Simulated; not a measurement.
## Bands by layer and vacuum level of monolayer H-MoSe2

How far below the vacuum do the levels of monolayer H-MoSe2 lie, and where along the normal do they sit?

Program: an electronic-structure code. Level of theory: DFT, PBEsol, plane-wave PAW, scalar-relativistic; PAW set soft_1. Results are calculated unless marked as measured.

### 1. Starting point

The cell holds 3 atoms: 2 Se and 1 Mo. Cell: a = 3.292 Å, b = 3.292 Å, c = 18.226 Å, α = 90.0°, β = 90.0°, γ = 120.0°. It derives from MoSe2. How the cell was made: sheets cut from a layered crystal; 1 sheet; biaxial strain (%): 0. Regions: L1, 1 atom (1 Se); L2, 1 atom (1 Mo); L3, 1 atom (1 Se). Vacuum lies along c.

### 2. Relaxing the atoms

The cut or typed positions aren't at rest, and spectra shift with geometry, so the relaxation comes first. A dispersion term is on.

Input file input.yaml:

```yaml
crystal:
  lattice:
    - [3.292001893, 0.0, 0.0]
    - [-1.646000946, 2.850957268, 0.0]
    - [0.0, 0.0, 18.2255359994]
  atoms:
    - { symbol: Se, position: [0.0, 0.0, 0.588489469] }
    - { symbol: Mo, position: [0.333333333, 0.666666667, 0.499822666] }
    - { symbol: Se, position: [0.0, 0.0, 0.411510531] }
kpoints:
  mp_grid: { grid: [6, 6, 1] }
scf:
  occupations: { method: fermi_dirac, width: 0.02 }
  n_extra_bands: 8
hamiltonian:
  xc: pbesol
  pseudopotentials: { kind: paw, paw: { folder: soft_1 }, xc_functional: pbe }
  dispersion: d3bj
output:
  forces: true
  write_potential: true
  volumetric_format: []
relax:
  f_tol: 0.03
  max_steps: 45
```

On the command line:

```bash
> dft run input.yaml --threads 4 --pin off --max-ram 11264MiB --backend cpu --events-out ev --progress --plain --runs-dir out
```

Numbers of over 12 decimals in the logs are rounded to 6 here.

The log of the run:

```text
scf.n_extra_bands = 8 over 23 filled bands (N_el = 46.0): the run solves 31 bands
Engine: dft, x86_64-unknown-linux-gnu
Pseudopotentials: kind: paw
Pseudopotential: Se, paw, valence charge 16, recommended cutoff 420 eV (normal), soft_1/Se.paw
Pseudopotential: Mo, paw, valence charge 14, recommended cutoff 420 eV (normal), soft_1/Mo.paw
Functional definition: PBEsol
  exchange = pbesol_x
  correlation = pbesol_c
Crystal: 3 atoms, lattice volume = 171.053 Å³
Basis set: ecut = 420 eV, 3397 PW (Γ), exchange–correlation on 48×48×250 points (8 copies of the dense FFT grid, shifted against one another)
Bands: 31, of which v1, the nominal top of the filled ones, is band 23 counted from 1 (22 counted from 0)
Symmetry: 6 space group operations
Space group: P3m1 (ITA 156), of the structure as read, at distance tolerance 5.6e-5 Å
k-points: 7 of 36 (time reversal used)
Non-local potential: Se, projectors of the file, l = 0: 2, l = 1: 2, l = 2: 3, l = 3: 1
Non-local potential: Mo, projectors of the file, l = 0: 3, l = 1: 2, l = 2: 2, l = 3: 1
PAW form: soft (Blöchl's): semilocal exchange-correlation on the pseudo side does not see the compensation charge
PAW frozen core: Se, regenerated for the run's functional, and the local potential with it (the file was generated under x = pbe(κ = 0.804, μ = 0.219515), c = pbe(β = 0.066725))
PAW frozen core: Mo, regenerated for the run's functional, and the local potential with it (the file was generated under x = pbe(κ = 0.804, μ = 0.219515), c = pbe(β = 0.066725))
PAW one-centre angular grid: Se, 590 points (default); XC on 64 Gauss nodes
PAW one-centre angular grid: Mo, 590 points (default); XC on 64 Gauss nodes
Initial density: superposition of atomic densities (neutral atoms: chi_scale 0, normalization atom)
Initial wavefunctions: pseudopotential atomic-orbital guess
Functional: x = pbesol(κ = 0.804, μ = 0.123457), c = pbesol(β = 0.046)
SCF iter   1: F=—  HF=-15749.891705 eV  |F-HF|=—  |Δ(HF+E_count)|=         —  Δρ=4.14e-2  dr2=4.10e0  ethr=3.10e-3  ⟨swp⟩=9.4  Hψ=1074  notcnv=0
preconditioner: auto → none  [insulator: Δε(μ)=1.572 eV  Ē_g=10.734 eV  σ=0.020 eV  W_gap=1.00  n_scr=12 (ndim 8)  ℏωp=12.0 eV  f_vac=0.630  D(μ)=0.00/eV (n_scr^D=0)  ε∞_Penn≈2.3]
SCF iter   2: F=—  HF=-15750.547265 eV  |F-HF|=—  |Δ(HF+E_count)|=   6.56e-1  Δρ=5.18e-2  dr2=1.35e1  ethr=3.10e-3  ⟨swp⟩=4.0  Hψ=558  notcnv=0  defer=25  recentre
SCF iter   3: F=—  HF=-15749.136985 eV  |F-HF|=—  |Δ(HF+E_count)|=    1.41e0  Δρ=2.35e-2  dr2=1.50e0  ethr=3.10e-3  ⟨swp⟩=3.6  Hψ=454  notcnv=0  defer=24
SCF iter   4: F=—  HF=-15748.864708 eV  |F-HF|=—  |Δ(HF+E_count)|=   2.72e-1  Δρ=6.11e-3  dr2=3.28e-2  ethr=3.10e-3  ⟨swp⟩=2.0  Hψ=321  notcnv=0  defer=25
SCF iter   5: F=—  HF=-15748.866907 eV  |F-HF|=—  |Δ(HF+E_count)|=   2.20e-3  Δρ=3.07e-3  dr2=6.45e-2  ethr=7.12e-5  ⟨swp⟩=3.6  Hψ=401  notcnv=0  defer=25
SCF iter   6: F=—  HF=-15748.860419 eV  |F-HF|=—  |Δ(HF+E_count)|=   6.49e-3  Δρ=2.04e-3  dr2=1.24e-2  ethr=7.12e-5  ⟨swp⟩=2.9  Hψ=258  notcnv=0  defer=25
SCF iter   7: F=—  HF=-15748.858137 eV  |F-HF|=—  |Δ(HF+E_count)|=   2.28e-3  Δρ=2.94e-4  dr2=1.25e-4  ethr=2.69e-5  ⟨swp⟩=2.0  Hψ=291  notcnv=0  defer=25
SCF iter   8: F=-15748.858152 eV  HF=-15748.858157 eV  |F-HF|=5.64e-6  |Δ(HF+E_count)|=   2.03e-5  Δρ=6.43e-5  dr2=7.71e-6  ethr=4.89e-8  ⟨swp⟩=11.1  Hψ=1813  notcnv=0
SCF 1 converged in 8 iterations: F = -15748.858152 eV  dr2 = 7.71e-6
  greatest PAW one-centre occupation: 1.000 electrons in one spin orbital (limit 2), on the Se atom at site 2 (counted from 0), in its partial waves of l = 2
relax step   1: F+E_penalty+E_count = -15748.85815178 eV  Δ(F+E_penalty+E_count) = +0.000e0 eV  max|allowed force component| = 7.345e-1 eV/Å  Δτ_max = 0.0000 Å  (8 SCF iters, dr2 threshold 2.25e-5 eV, accepted)
Initial density: handed on by an earlier stage of this run
Initial wavefunctions: those handed on with the density
iter 1 solved again at ethr=9.23e-5 eV; its pass at ethr=3.10e-3 eV (dr2=4.24e-2 eV) is discarded
SCF iter   1: F=—  HF=-15748.865807 eV  |F-HF|=—  |Δ(HF+E_count)|=         —  Δρ=3.86e-3  dr2=3.75e-2  ethr=9.23e-5  ⟨swp⟩=2.1  Hψ=823  notcnv=0  defer=25
preconditioner: auto → none  [insulator: Δε(μ)=1.529 eV  Ē_g=9.898 eV  σ=0.020 eV  W_gap=1.00  n_scr=12 (ndim 8)  ℏωp=12.0 eV  f_vac=0.630  D(μ)=0.00/eV (n_scr^D=0)  ε∞_Penn≈2.5]
SCF iter   2: F=—  HF=-15748.884172 eV  |F-HF|=—  |Δ(HF+E_count)|=   1.84e-2  Δρ=6.05e-3  dr2=2.09e-1  ethr=8.14e-5  ⟨swp⟩=3.0  Hψ=337  notcnv=0  defer=25  recentre
SCF iter   3: F=—  HF=-15748.860931 eV  |F-HF|=—  |Δ(HF+E_count)|=   2.32e-2  Δρ=2.22e-3  dr2=1.21e-2  ethr=8.14e-5  ⟨swp⟩=3.0  Hψ=326  notcnv=0  defer=25
SCF iter   4: F=—  HF=-15748.859098 eV  |F-HF|=—  |Δ(HF+E_count)|=   1.83e-3  Δρ=5.07e-4  dr2=3.69e-4  ethr=2.62e-5  ⟨swp⟩=2.1  Hψ=306  notcnv=0  defer=25
SCF iter   5: F=—  HF=-15748.859263 eV  |F-HF|=—  |Δ(HF+E_count)|=   1.65e-4  Δρ=3.87e-4  dr2=1.69e-3  ethr=8.02e-7  ⟨swp⟩=2.9  Hψ=301  notcnv=0  defer=25
SCF iter   6: F=—  HF=-15748.859111 eV  |F-HF|=—  |Δ(HF+E_count)|=   1.51e-4  Δρ=1.39e-4  dr2=2.13e-5  ethr=8.02e-7  ⟨swp⟩=2.0  Hψ=264  notcnv=0  defer=25
SCF iter   7: F=-15748.859114 eV  HF=-15748.859114 eV  |F-HF|=2.06e-7  |Δ(HF+E_count)|=   2.53e-6  Δρ=2.42e-5  dr2=4.29e-7  ethr=4.63e-8  ⟨swp⟩=12.0  Hψ=1877  notcnv=0
SCF 2 converged in 7 iterations: F = -15748.859114 eV  dr2 = 4.29e-7
  greatest PAW one-centre occupation: 1.000 electrons in one spin orbital (limit 2), on the Se atom at site 0 (counted from 0), in its partial waves of l = 2
relax step   2: F+E_penalty+E_count = -15748.85911362 eV  Δ(F+E_penalty+E_count) = -9.618e-4 eV  max|allowed force component| = 6.519e-1 eV/Å  Δτ_max = 0.0784 Å  (7 SCF iters, dr2 threshold 3.37e-5 eV, accepted)
SCF iter   1: F=—  HF=-15748.885945 eV  |F-HF|=—  |Δ(HF+E_count)|=         —  Δρ=1.98e-3  dr2=9.79e-3  ethr=2.27e-4  ⟨swp⟩=4.6  Hψ=523  notcnv=0  defer=25
preconditioner: auto → none  [insulator: Δε(μ)=1.480 eV  Ē_g=10.013 eV  σ=0.020 eV  W_gap=1.00  n_scr=12 (ndim 8)  ℏωp=12.0 eV  f_vac=0.637  D(μ)=0.00/eV (n_scr^D=0)  ε∞_Penn≈2.4]
SCF iter   2: F=—  HF=-15748.889634 eV  |F-HF|=—  |Δ(HF+E_count)|=   3.69e-3  Δρ=2.85e-3  dr2=4.51e-2  ethr=2.13e-5  ⟨swp⟩=3.0  Hψ=403  notcnv=0  defer=25
SCF iter   3: F=—  HF=-15748.884272 eV  |F-HF|=—  |Δ(HF+E_count)|=   5.36e-3  Δρ=8.31e-4  dr2=3.28e-3  ethr=2.13e-5  ⟨swp⟩=3.0  Hψ=292  notcnv=0  defer=25
SCF iter   4: F=—  HF=-15748.883896 eV  |F-HF|=—  |Δ(HF+E_count)|=   3.76e-4  Δρ=2.54e-4  dr2=1.47e-4  ethr=7.14e-6  ⟨swp⟩=2.0  Hψ=222  notcnv=0  defer=25
SCF iter   5: F=—  HF=-15748.883973 eV  |F-HF|=—  |Δ(HF+E_count)|=   7.68e-5  Δρ=2.21e-4  dr2=8.16e-4  ethr=3.19e-7  ⟨swp⟩=2.6  Hψ=274  notcnv=0  defer=25
SCF iter   6: F=-15748.883887 eV  HF=-15748.883887 eV  |F-HF|=1.53e-7  |Δ(HF+E_count)|=   8.59e-5  Δρ=6.44e-5  dr2=2.88e-6  ethr=5.77e-8  ⟨swp⟩=11.0  Hψ=1770  notcnv=0
SCF 3 converged in 6 iterations: F = -15748.883887 eV  dr2 = 2.88e-6
relax step   3: F+E_penalty+E_count = -15748.88388710 eV  Δ(F+E_penalty+E_count) = -2.477e-2 eV  max|allowed force component| = 3.695e-2 eV/Å  Δτ_max = 0.0412 Å  (6 SCF iters, dr2 threshold 2.66e-5 eV, accepted)
SCF iter   1: F=—  HF=-15748.884061 eV  |F-HF|=—  |Δ(HF+E_count)|=         —  Δρ=1.05e-4  dr2=2.06e-5  ethr=4.38e-7  ⟨swp⟩=2.4  Hψ=414  notcnv=0  defer=25
preconditioner: auto → none  [insulator: Δε(μ)=1.500 eV  Ē_g=10.017 eV  σ=0.020 eV  W_gap=1.00  n_scr=12 (ndim 8)  ℏωp=12.0 eV  f_vac=0.636  D(μ)=0.00/eV (n_scr^D=0)  ε∞_Penn≈2.4]
SCF iter   2: F=—  HF=-15748.883954 eV  |F-HF|=—  |Δ(HF+E_count)|=   1.07e-4  Δρ=1.14e-4  dr2=7.12e-5  ethr=4.49e-8  ⟨swp⟩=2.0  Hψ=351  notcnv=0  defer=25
SCF iter   3: F=—  HF=-15748.883948 eV  |F-HF|=—  |Δ(HF+E_count)|=   6.32e-6  Δρ=5.64e-5  dr2=2.21e-5  ethr=4.49e-8  ⟨swp⟩=2.0  Hψ=243  notcnv=0  defer=25
SCF iter   4: F=—  HF=-15748.883945 eV  |F-HF|=—  |Δ(HF+E_count)|=   2.32e-6  Δρ=2.56e-5  dr2=3.82e-6  ethr=4.49e-8  ⟨swp⟩=1.9  Hψ=207  notcnv=0  defer=25
SCF iter   5: F=—  HF=-15748.883945 eV  |F-HF|=—  |Δ(HF+E_count)|=   4.49e-7  Δρ=8.17e-6  dr2=2.67e-7  ethr=8.31e-9  ⟨swp⟩=1.9  Hψ=215  notcnv=0  defer=25
SCF iter   6: F=-15748.883945 eV  HF=-15748.883945 eV  |F-HF|=8.55e-9  |Δ(HF+E_count)|=   3.79e-8  Δρ=3.03e-6  dr2=1.11e-8  ethr=2.17e-10  ⟨swp⟩=10.7  Hψ=1344  notcnv=0
SCF 4 converged in 6 iterations: F = -15748.883945 eV  dr2 = 1.11e-8
relax step   4: F+E_penalty+E_count = -15748.88394496 eV  Δ(F+E_penalty+E_count) = -5.785e-5 eV  max|allowed force component| = 1.597e-3 eV/Å  Δτ_max = 0.0019 Å  (6 SCF iters, accepted)
NSCF: frozen V_eff on 7 k-points
the band table was solved once a step of the walk had ended and its energy, with any forces and stress, was formed, with the checks that follow a solve (1339 applications of the Hamiltonian). They found nothing against the state; the energy, forces and stress were not computed again (output.eigenvalues in the input reference)
WARN: The output density's exchange-correlation potential varies sharply where the density is thin. Do not read a vacuum level from v_tot or v_xc, or from such a field of the output density. On a cell that repeats whose density bears no net charge and no dipole along the vacuum's axis use v_es (v_loc + v_h of the components); under efield.dipole_correction with no amplitude use v_es + v_field, which holds any externa [...]
SCF converged after 6 iterations
Free energy (F): -15748.883945 eV
Harris-Foulkes:  -15748.883945 eV  (|F-HF|=8.55e-9)
Internal energy: -15748.883945 eV  (E = F + TS)
E sigma→0 (E₀):  -15748.883945 eV
Fermi energy:    1.360765 eV
--- Per-component energies (eV) ---
  E_band       = -1338.887455
  E_kinetic    = 644.699367
  E_local      = -38170.539218  (includes V_loc(G=0)·N_el)
  E_nonlocal   = -554.797600
  E_hartree    = 18840.762769
  E_xc         = -344.788937
  E_vxc        = -400.416474  (∫ρ·V_xc dr)
  E_paw        = -7326.999160  (= ΣΔE_a)
  E_vpaw       = -539.357247  (= ΣTr[D̂ρ^β])
  E_aug_tail   = -0.000717  (compensation charges beyond the density's cutoff)
  E_ewald      = 11161.398111
  E_disp       = -0.844764  (pairwise vdW)
  E_core_change = 2.226204  (= ΣΔE_core)
  E_smearing   = -0.000000  (= −TS)
  E_closure    = -0.000000  (closes the sum)
  Σ components = -15748.883945   (vs F -15748.883945, Δ=0.00e0)
--- Forces (eV/Å), atoms counted from 1 ---
  atom   1  Se    -0.00000000    -0.00000000    -0.00145409
  atom   2  Mo     0.00000000    -0.00000000     0.00160219
  atom   3  Se    -0.00000000     0.00000000    -0.00013171
  max |Σ_I F_I| component: 1.64e-5 eV/Å
--- Band table (eV; the first three rows and the last of 7) ---
  k-point 0: bands = [... 19 lower, -1.2139, -0.5636, -0.5636, 0.3661, 3.5512, 3.5512, 3.8313, 3.8313, ... 4 higher]
  k-point 1: bands = [... 19 lower, -1.2135, -1.1004, -0.3769, 0.1675, 2.7613, 2.9969, 3.3246, 4.0424, ... 4 higher]
  k-point 2: bands = [... 19 lower, -1.8903, -1.0183, -0.4225, -0.4031, 2.6158, 2.6816, 3.6926, 4.6201, ... 4 higher]
  k-point 6: bands = [... 19 lower, -2.8134, -2.3525, -1.4850, 0.6113, 2.1102, 3.2571, 3.8038, 5.1364, ... 4 higher]
--- Relaxed structure (4 steps of the walk, 4 accepted, 0 SCFs on fresh bases) ---
  F+E_penalty+E_count = -15748.88394496 eV   max|allowed force component| = 1.597e-3 eV/Å
  atoms:
    - { symbol: Se, position: [-2.384004721383909e-17, -1.2335811399084736e-17, 0.590519] }
    - { symbol: Mo, position: [0.333333, 0.666667, 0.499939] }
    - { symbol: Se, position: [-2.555078898112955e-17, -1.2335811399084735e-17, 0.409365] }
```

It took 19 s on 4 threads of Intel Xeon at 2.50GHz (Skylake/Cascade Lake), shared host; peak memory 0.49 GiB.

The steps of the relaxation:

| step | energy less that of the first step (eV) | largest force component (eV/Å) |
| --- | --- | --- |
| 1 | 0.0000 | 0.7345 |
| 2 | -0.0010 | 0.6519 |
| 3 | -0.0257 | 0.0370 |
| 4 | -0.0258 | 0.0016 |

Forces are held to the 6 operations that the run works with; a distortion that breaks them can't arise in this run.

The atoms that moved most (Å):

| atom | dx | dy | dz | length |
| --- | --- | --- | --- | --- |
| Se3 | 0.000 | 0.000 | -0.039 | 0.039 |
| Se1 | 0.000 | 0.000 | 0.037 | 0.037 |

The relaxed structure:

```xyz
3
Lattice="3.2920 0.0000 0.0000 -1.6460 2.8510 0.0000 0.0000 0.0000 18.2255" Properties=species:S:1:pos:R:3
Se    0.0000    0.0000   10.7625
Mo    0.0000    1.9006    9.1117
Se    0.0000    0.0000    7.4609
```

A gap read on the k-mesh alone can miss the band edges.

This step gave:

```
free energy                                                         : -15748.8839 eV
Fermi energy                                                        : 1.361 eV
symmetry operations                                                 : 6
gap on the k-mesh                                                   : 1.499 eV
ionisation potential, upper face                                    : 5.395 eV
upper vacuum level less the lowest empty level (Kohn–Sham affinity) : 3.896 eV
ionisation potential, lower face                                    : 5.395 eV
```

The relaxation ends 8.6 meV an atom lower, with a largest force component of 0.0016 eV/Å.

### 3. Layer-resolved bands, DOS and potential

The main run: bands along the zone's path, the projected DOS and the planar potential.

Input file input.yaml:

```yaml
crystal:
  lattice:
    - [3.2920018926, -3.0e-10, 0.0]
    - [-1.6460009461, 2.8509572685, 0.0]
    - [0.0, 0.0, 18.2255359994]
  atoms:
    - { symbol: Se, position: [0.0, 0.0, 0.5905188449] }
    - { symbol: Mo, position: [0.3333333333, 0.6666666667, 0.4999388062] }
    - { symbol: Se, position: [0.0, 0.0, 0.4093650148] }
kpoints:
  mp_grid: { grid: [12, 12, 1] }
scf:
  occupations: { method: fermi_dirac, width: 0.02 }
  n_extra_bands: 8
hamiltonian:
  xc: pbesol
  pseudopotentials: { kind: paw, paw: { folder: soft_1 }, xc_functional: pbe }
output:
  forces: true
  write_potential: true
  volumetric_format: []
  dos:
    projected: true
    de: 0.05
    e_range: [-30, 12]
    method: { smearing: { sigma: 0.12, scheme: gaussian } }
  eigenstates:
    kpoints:
      - [0.33333333, 0.33333333, 0.0]
      - [0.31666667, 0.31666667, 0.0]
      - [0.3, 0.3, 0.0]
      - [0.28333333, 0.28333333, 0.0]
      - [0.26666667, 0.26666667, 0.0]
      - [0.25, 0.25, 0.0]
      # [... 40 more points ...]
      - [0.36666667, 0.26666667, 0.0]
      - [0.35, 0.3, 0.0]
    e_range: [-8.0, 6.0]
    unfold:
      supercell_matrix: [[1, 0, 0], [0, 1, 0], [0, 0, 1]]
      layers:
        axis: 3
        edges: [0.189892, 0.432009, 0.467021, 0.532863, 0.567964, 0.809991]
```

The log of the run:

```text
Warning: the atoms were moved onto the symmetric positions of the space group found under crystal.symmetry.tolerance 1.0e-5 (fractional; no operation is sought that the atoms, as they stand in a round, miss by more than twice it, and no atom is moved by as much as it), and the run uses the moved positions. Before a round's move an operation carried an atom to 7.59e-5 Å from where it should land, the largest such dist [...]
[...]
Crystal: 3 atoms, lattice volume = 171.053 Å³
Basis set: ecut = 420 eV, 3397 PW (Γ), exchange–correlation on 48×48×250 points (8 copies of the dense FFT grid, shifted against one another)
Bands: 31, of which v1, the nominal top of the filled ones, is band 23 counted from 1 (22 counted from 0)
Symmetry: 12 space group operations
[...]
k-points: 19 of 144 (time reversal used)
[...]
SCF iter   1: F=—  HF=-15749.116852 eV  |F-HF|=—  |Δ(HF+E_count)|=         —  Δρ=4.20e-2  dr2=4.35e0  ethr=3.10e-3  ⟨swp⟩=9.7  Hψ=2989  notcnv=0
[...]
SCF iter   9: F=-15748.040577 eV  HF=-15748.040577 eV  |F-HF|=3.15e-8  |Δ(HF+E_count)|=   1.77e-8  Δρ=4.91e-6  dr2=4.05e-8  ethr=2.17e-10  ⟨swp⟩=19.3  Hψ=4892  notcnv=0
SCF 1 converged in 9 iterations: F = -15748.040577 eV  dr2 = 4.05e-8
[...]
NSCF: frozen V_eff on 48 k-points
SCF converged after 9 iterations
Free energy (F): -15748.040577 eV
[...]
Internal energy: -15748.040577 eV  (E = F + TS)
E sigma→0 (E₀):  -15748.040577 eV
Fermi energy:    1.360122 eV
[...]
--- Forces (eV/Å), atoms counted from 1 ---
  atom   1  Se    -0.00000000     0.00000000     0.05742429
  atom   2  Mo     0.00000000     0.00000000     0.00000000
  atom   3  Se    -0.00000000     0.00000000    -0.05742429
  max |Σ_I F_I| component: 1.39e-17 eV/Å
--- Band table (eV; the first three rows and the last of 19) ---
  k-point 0: bands = [... 19 lower, -1.2145, -0.5638, -0.5638, 0.3662, 3.5507, 3.5507, 3.8302, 3.8302, ... 4 higher]
  k-point 1: bands = [... 19 lower, -1.4899, -0.7229, -0.3835, 0.3353, 3.2697, 3.3939, 3.6793, 3.7019, ... 4 higher]
  k-point 2: bands = [... 19 lower, -1.2147, -1.1006, -0.3775, 0.1673, 2.7603, 2.9966, 3.3235, 4.0420, ... 4 higher]
  k-point 18: bands = [... 19 lower, -2.8144, -2.3530, -1.4856, 0.6098, 2.1104, 3.2567, 3.8023, 5.1362, ... 4 higher]
```

It took 20 s on 4 threads; peak memory 0.57 GiB; 53 s of CPU time.

This step gave:

| Property | Result |
| --- | --- |
| free energy | -15748.0406 eV |
| Fermi energy | 1.360 eV |
| symmetry operations | 12 |
| gap on the k-mesh | 1.501 eV |
| zero of energy | valence-band maximum |
| share of occupied states in no projected shell | 0.0095 of the occupied states in the window |
| ionisation potential, upper face | 5.397 eV |
| ionisation potential, lower face | 5.397 eV |

A(k,E), total over k along the path and E. Zero: valence-band maximum.

Values in eV⁻¹, 12 rows by 16 columns, each cell a mean:
```
0.40 0.56 0.81 0.91 0.88 0.50 0.68 0.51 0.67 0.94 1.01 1.42 1.60 1.64 0.81 0.42
1.65 1.65 1.13 0.74 1.18 2.87 3.24 3.26 2.08 1.31 1.07 0.67 0.66 0.93 1.73 1.65
0.85 1.20 1.73 2.12 1.91 0.73 0.25 0.36 1.30 1.68 1.76 1.66 1.47 1.29 1.02 0.84
0.42 0.19 0.21 0.26 0.19 0.14 0.13 0.14 0.16 0.18 0.17 0.16 0.16 0.16 0.20 0.43
0.91 0.67 0.29 0.25 0.46 0.81 0.88 0.86 0.61 0.24 0.17 0.23 0.34 0.64 0.84 0.91
0.18 0.50 1.37 1.80 1.67 1.57 1.88 1.77 1.58 1.81 1.85 1.80 1.70 0.87 0.29 0.18
0.91 0.97 0.96 1.09 1.64 2.20 2.52 2.34 1.98 1.84 1.31 1.09 1.03 1.52 1.16 0.90
1.25 1.55 1.27 1.27 1.73 1.45 0.78 1.09 1.68 0.83 0.88 1.01 1.02 1.03 1.65 1.31
1.79 1.49 1.72 1.73 0.68 0.15 0.10 0.12 0.33 1.44 1.59 1.05 1.00 1.04 1.18 1.72
1.58 1.62 1.40 1.00 0.78 0.27 0.14 0.17 0.53 0.94 1.10 1.09 1.02 1.01 1.18 1.56
0.56 0.41 0.22 0.12 0.27 0.75 0.86 0.83 0.50 0.16 0.34 0.90 0.98 1.02 0.88 0.59
0.06 0.06 0.05 0.04 0.04 0.05 0.07 0.06 0.04 0.04 0.05 0.09 0.14 0.11 0.07 0.06
```
Columns: k along the path (Å⁻¹) from 0 to 3.01; rows upwards: E (eV) from -6.95 to 4.24.

A(k,E), top over k along the path and E. Zero: valence-band maximum.

Values in eV⁻¹, 12 rows by 16 columns, each cell a mean:
```
0.05 0.09 0.16 0.21 0.22 0.14 0.20 0.15 0.17 0.24 0.24 0.31 0.35 0.34 0.13 0.05
0.27 0.25 0.18 0.13 0.28 0.79 0.93 0.92 0.54 0.27 0.19 0.11 0.07 0.11 0.27 0.27
0.07 0.12 0.23 0.39 0.43 0.18 0.07 0.09 0.31 0.36 0.29 0.17 0.09 0.08 0.07 0.07
0.03 0.02 0.03 0.05 0.04 0.03 0.03 0.03 0.04 0.04 0.03 0.02 0.02 0.02 0.02 0.03
0.09 0.07 0.05 0.05 0.09 0.15 0.16 0.15 0.11 0.05 0.03 0.05 0.08 0.11 0.10 0.09
0.03 0.08 0.29 0.42 0.40 0.33 0.31 0.33 0.38 0.40 0.34 0.38 0.39 0.19 0.05 0.03
0.24 0.29 0.26 0.24 0.28 0.36 0.44 0.40 0.31 0.36 0.35 0.30 0.29 0.43 0.33 0.24
0.42 0.45 0.32 0.28 0.35 0.23 0.10 0.15 0.31 0.18 0.17 0.20 0.20 0.24 0.49 0.43
0.48 0.40 0.44 0.41 0.13 0.03 0.02 0.02 0.06 0.33 0.42 0.24 0.21 0.23 0.28 0.46
0.45 0.43 0.35 0.21 0.16 0.05 0.03 0.03 0.11 0.19 0.27 0.33 0.32 0.30 0.33 0.45
0.14 0.11 0.05 0.03 0.06 0.15 0.18 0.17 0.10 0.03 0.08 0.24 0.29 0.30 0.26 0.15
0.02 0.02 0.01 0.01 0.01 0.01 0.01 0.01 0.01 0.01 0.01 0.02 0.04 0.03 0.02 0.02
```
Columns: k along the path (Å⁻¹) from 0 to 3.01; rows upwards: E (eV) from -6.95 to 4.24.

(Part 1 of 2 ends here.)

[Logs are printed without paths, hosts, clocks, repeated set-up lines and the standing remarks that a program may print on its own settings, such as how far it seeks lower states.]

[Hosts, paths, dates, database ids (printed as entryN), source tags and the programs' standing remarks are cut or masked in the printed files.]

[Maps of the electrostatic potential energy from the program leave out the sawtooth potential of an applied field or a dipole correction, so their vacuum need not be flat; work functions include it.]
